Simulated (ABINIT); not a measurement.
# SnS2 (P6_3mc): G0W0 with ABINIT, start to end, part 3 of 3

Wanted: ground state, empty states, screening and self-energy for SnS2 (P6_3mc).

ABINIT 10.8.3; PBEsol and many-body steps on it, plane waves. Known limits of the many-body steps: not at the basis limit; no spin-orbit coupling; coarse k mesh.

So far. Step 4 (Empty states on the mesh, 3×3×1 mesh, 679 bands): On this mesh the gap is 1.901 eV. The earlier step found 1.332 eV, so this mesh misses an edge. Step 5 (Screening, 3×3×1 mesh, 619 bands, screening to 201.4 eV): Local fields lower ε∞ by 11 %. On a Γ-centred mesh this coarse the value itself is usually too large, while a short band sum pulls it down.

## (6) Self-energy, 3×3×1 mesh, 619 bands, screening to 201.4 eV

The self-energy is evaluated for the states that the input lists, and the levels follow from it, in one-shot runs by the linearised quasiparticle equation.

This step: G0W0 on PBEsol, plane waves, norm-conserving pseudopotentials.

The input, run.abi:

```
acell 3*1.0 Angstrom
rprim 
  3.675846880480 -0.000000000020 0.000000000000
  -1.837923440222 3.183376778928 0.000000000000
  0.000000000000 0.000000000000 12.338948620000
ntypat 2
znucl 50 16
natom 6
typat 1 1 2 2 2 2
xred 
  0.333333333333 0.666666666667 0.625000000000
  0.666666666667 0.333333333333 0.125000000000
  0.666666666667 0.333333333333 0.743404120000
  0.333333333333 0.666666666667 0.243404120000
  0.000000000000 0.000000000000 0.006587810000
  0.000000000000 0.000000000000 0.506587810000
pp_dirpath "pseudos"
pseudos "Sn.upf, S.upf"
ecut 38
ngkpt 3 3 1
nshiftk 1
shiftk 0 0 0
kptopt 1
chksymbreak 0
istwfk *1
occopt 1
irdwfk 1
optdriver 4
nband 619
gwcalctyp 0
ecutsigx 38
symsigma 1
nkptgw 2
kptgw 
  0.0000000000 0.0000000000 0.0000000000
  0.3333333333 0.0000000000 0.0000000000
bdgw 
  32 36
  33 36
ecuteps 7.4
irdscr 1
ppmodel 1
indata_prefix "in"
outdata_prefix "out"
tmpdata_prefix "tmp"
```

Command:

```sh
$ OMP_NUM_THREADS=1 mpirun -n 4 abinit run.abi > log
```

Numbers of over 12 decimals in the logs are rounded to 6 here.

The program printed:

```text
.Version 10.8.3 of ABINIT. v10.8.2 released Aug 2026.

 Symmetries : space group P6_3 m c (#186); Bravais hP (primitive hexag.)
[... echo of the input left out ...]
== DATASET  1 ==================================================================
-   mpi_nproc: 4, omp_nthreads: 1 (-1 if OMP is not activated)

--- !DatasetInfo
iteration_state: {dtset: 1, }
dimensions: {natom: 6, nkpt: 3, mband: 619, nsppol: 1, nspinor: 1, nspden: 1, mpw: 11033, }
cutoff_energies: {ecut:  38.0, pawecutdg:  -1.0, }
electrons: {nelect:   6.80000000E+01, charge:   0.00000000E+00, occopt:   1.00000000E+00, tsmear:   1.00000000E-02, }

 SIGMA: Calculation of the GW corrections

 Based on a program developped by R.W. Godby, V. Olevano, G. Onida, and L. Reining.
 Incorporated in ABINIT by V. Olevano, G.-M. Rignanese, and M. Torrent.
.Using double precision arithmetic ; gwpc =  8

[... cell and pseudopotentials left out ...]
--------------------------------------------------------------------------------

 ==== K-mesh for the wavefunctions ====
 Number of points in the irreducible wedge :     3
[... list of points left out ...]
 Together with 12 symmetry operations and time-reversal symmetry
 yields     9 points in the full Brillouin Zone.

 ==== Q-mesh for screening function ====
 Number of points in the irreducible wedge :     3
[... list of points left out ...]
 Together with 12 symmetry operations and time-reversal symmetry
 yields     9 points in the full Brillouin Zone.

 vcoul_init : cutoff-mode = AUXILIARY_FUNCTION
 q-points for optical limit:   1
     1)      0.000010    0.000020    0.000030
 setmesh: FFT mesh size selected  =    45x   45x  144
          total number of points  =       291600

 Number of electrons calculated from density =   68.0000; Expected =   68.0000
 average of density, n =  0.069789
 r_s =    1.5067
 omega_plasma =   25.4830 [eV]

 === KS Band Gaps ===
  >>>> For spin  1
   Minimum direct gap =   1.9581 [eV], located at k-point      :   0.0000  0.0000  0.0000
   Fundamental gap    =   1.9007 [eV], Top of valence bands at :   0.0000  0.0000  0.0000
                                       Bottom of conduction at :   0.3333  0.0000  0.0000
 SIGMA fundamental parameters:
 PLASMON POLE MODEL  1
 number of plane-waves for SigmaX                11033
 number of plane-waves for SigmaC and W            923
 number of plane-waves for wavefunctions         11033
 number of bands                                   619
 number of independent spin polarizations            1
 number of spinorial components                      1
 number of k-points in IBZ                           3
 number of q-points in IBZ                           3
 number of symmetry operations                      12
 number of k-points in BZ                            9
 number of q-points in BZ                            9
 number of frequencies for dSigma/dE                 9
 frequency step for dSigma/dE [eV]                0.25
 number of omega for Sigma on real axis              0
 max omega for Sigma on real axis  [eV]           0.00
 zcut for avoiding poles [eV]                     0.10

 EPSILON^-1 parameters (SCR file):
 dimension of the eps^-1 matrix on file            923
 dimension of the eps^-1 matrix used               923
 number of plane-waves for wavefunctions         11033
 number of bands                                   619
 number of q-points in IBZ                           3
 number of frequencies                               2
 number of real frequencies                          1
 number of imag frequencies                          1

 matrix elements of self-energy operator (all in [eV])

 Perturbative Calculation

--- !SelfEnergy_ee
iteration_state: {dtset: 1, }
kpoint     : [   0.000,    0.000,    0.000, ]
spin       : 1
KS_gap     :    1.958
QP_gap     :    3.039
Delta_QP_KS:    1.081
data: !SigmaeeData |
     Band     E0 <VxcDFT>   SigX SigC(E0)      Z dSigC/dE  Sig(E)    E-E0       E
       32   3.733 -13.600 -16.567   1.886   0.765  -0.308 -14.426  -0.826   2.907
       33   3.733 -13.600 -16.567   1.886   0.765  -0.308 -14.426  -0.826   2.907
       34   3.833 -13.191 -16.329   1.977   0.762  -0.313 -14.076  -0.884   2.948
       35   5.791 -12.841  -8.712  -3.880   0.791  -0.264 -12.644   0.197   5.988
       36   6.769 -13.733  -9.378  -4.025   0.786  -0.273 -13.474   0.259   7.028

--- !SelfEnergy_ee
iteration_state: {dtset: 1, }
kpoint     : [   0.333,    0.000,    0.000, ]
spin       : 1
KS_gap     :    1.982
QP_gap     :    3.038
Delta_QP_KS:    1.056
data: !SigmaeeData |
     Band     E0 <VxcDFT>   SigX SigC(E0)      Z dSigC/dE  Sig(E)    E-E0       E
       33   3.705 -13.124 -16.233   1.961   0.763  -0.311 -14.000  -0.875   2.830
       34   3.752 -13.474 -16.427   1.861   0.764  -0.309 -14.308  -0.835   2.917
       35   5.733 -12.635  -8.694  -3.660   0.789  -0.268 -12.413   0.222   5.955
       36   5.996 -12.763  -8.698  -3.766   0.788  -0.269 -12.527   0.236   6.232

== END DATASET(S) ==============================================================
================================================================================

 -outvars: echo values of variables after computation  --------
           etotal      0.0000000000E+00
            nband         619
             nkpt           3
          spgroup         186
 [... the other variables as echoed above ...]

 Calculation completed.
```

Elapsed: 4.1 min, on 4 MPI ranks of Arm Neoverse V1, shared host; peak memory 3 GiB.

Numbers from this step:

```
G0W0 gap on the points computed              : 3.007 eV
starting gap on the mesh                     : 1.901 eV
k of the valence top                         : 0, 0, 0
k of the conduction bottom                   : 0.3333, 0, 0
Z at the valence top                         : 0.762
Z at the conduction bottom                   : 0.789
least direct G0W0 gap on the computed points : 3.038 eV
```

The gap on the mesh goes from 1.90 eV to 3.01 eV, a correction of +1.11 eV. The start differs from the 1.33 eV found before because the two sample other k points.

Limits: finite bands, cutoff and mesh; no spin-orbit coupling; coarse k mesh. v1 is the top filled band, c1 the lowest empty one. The levels before and after the correction (eV, zero at the valence-band top of each column):

|  | conduction bottom | valence top |
| --- | --- | --- |
| Kohn-Sham | 1.90 | 0.00 |
| G0W0 | 3.01 | 0.00 |

|  | level | energy (eV) |
| --- | --- | --- |
| Kohn-Sham | Γ v3-v2 | -0.099 |
| Kohn-Sham | Γ v1 | 0.000 |
| Kohn-Sham | Γ c1 | 1.958 |
| Kohn-Sham | Γ c2 | 2.936 |
| Kohn-Sham | (0.333 0 0) v2 | -0.128 |
| Kohn-Sham | (0.333 0 0) v1 | -0.081 |
| Kohn-Sham | (0.333 0 0) c1 | 1.901 |
| Kohn-Sham | (0.333 0 0) c2 | 2.163 |
| G0W0 | Γ v3-v2 | -0.041 |
| G0W0 | Γ v1 | 0.000 |
| G0W0 | Γ c1 | 3.040 |
| G0W0 | Γ c2 | 4.080 |
| G0W0 | (0.333 0 0) v2 | -0.118 |
| G0W0 | (0.333 0 0) v1 | -0.031 |
| G0W0 | (0.333 0 0) c1 | 3.007 |
| G0W0 | (0.333 0 0) c2 | 3.284 |

## (7) Where the time went

Times are wall times on the hardware named with each run, good to a factor of about two.

| step | time | share | memory (GiB) |
| --- | --- | --- | --- |
| ground state | 89 s | 5 % | 0.53 |
| bands along the symmetry lines | 94 s | 6 % | 0.63 |
| empty states on the mesh | 14 min | 52 % | 0.84 |
| screening | 6.1 min | 22 % | 2.9 |
| self-energy | 4.1 min | 15 % | 3 |

## (8) Outcome

```yaml
pbesol_gap: 1.33 eV, indirect
g0w0_gap_on_the_mesh: 3.01 eV
g0w0_gap_over_the_zone_rigid_shift: 2.44 eV
gw_settings: 3×3×1 mesh, 619 bands, screening to 201.4 eV, Godby-Needs plasmon pole
known_limits: not at the basis limit; no spin-orbit coupling; coarse k mesh
```

G0W0 moves the gap on the mesh from 1.90 eV to 3.01 eV (+1.11 eV), with Z of 0.76 and 0.79 at the edges. The mesh misses the band edges by 0.57 eV in all; a rigid shift gives 2.44 eV for the zone. Local fields lower the RPA ε∞ on this mesh from 13.95 to 12.36; a Γ-centred mesh this coarse tends to raise both, most where the direct gap is narrow, while a short band sum lowers them. Only 2 of the mesh's irreducible points were corrected, so a valley elsewhere could overtake. The dearest step here is «empty states on the mesh». Bands and cutoff are finite, so the gap is not at the basis limit. The miss can reach some tenths of an eV and take either sign; the mesh is an error of its own. In the G0W0 run levels were corrected at 2 k points alone, so a gap called «on the mesh» is the least over those, and an edge elsewhere would be missed. A denser mesh or path gives a starting gap of 1.33 eV: the GW mesh misses a band edge, so its gaps are not the fundamental one. The 3×3×1 mesh is coarse for this cell, which bears on the long-range parts of exchange and screening. The many-body steps are scalar-relativistic: spin-orbit coupling is not in them.

[Paths, hosts, dates, memory and timing lines, banners, echoed tables and standing remarks are left out of the program output.]

[Logs are printed without paths, hosts, clocks, repeated set-up lines and the standing remarks that a program may print on its own settings, such as how far it seeks lower states.]

[Runs of the session that timed out or met a known fault of the program may be left out.]

[Hosts, paths, dates, database ids (printed as entryN), source tags and the programs' standing remarks are cut or masked in the printed files.]

[G0W0 gaps are taken among the corrected bands and points alone; a level outside them can change the order at an edge.]

[Where the unnamed code stands beside ABINIT at settings called matched, ABINIT's density can come from a denser mesh and the files from another edition; pairs whose starting gaps differed by over 0.03 eV were left out, so agreement reads better than it is.]
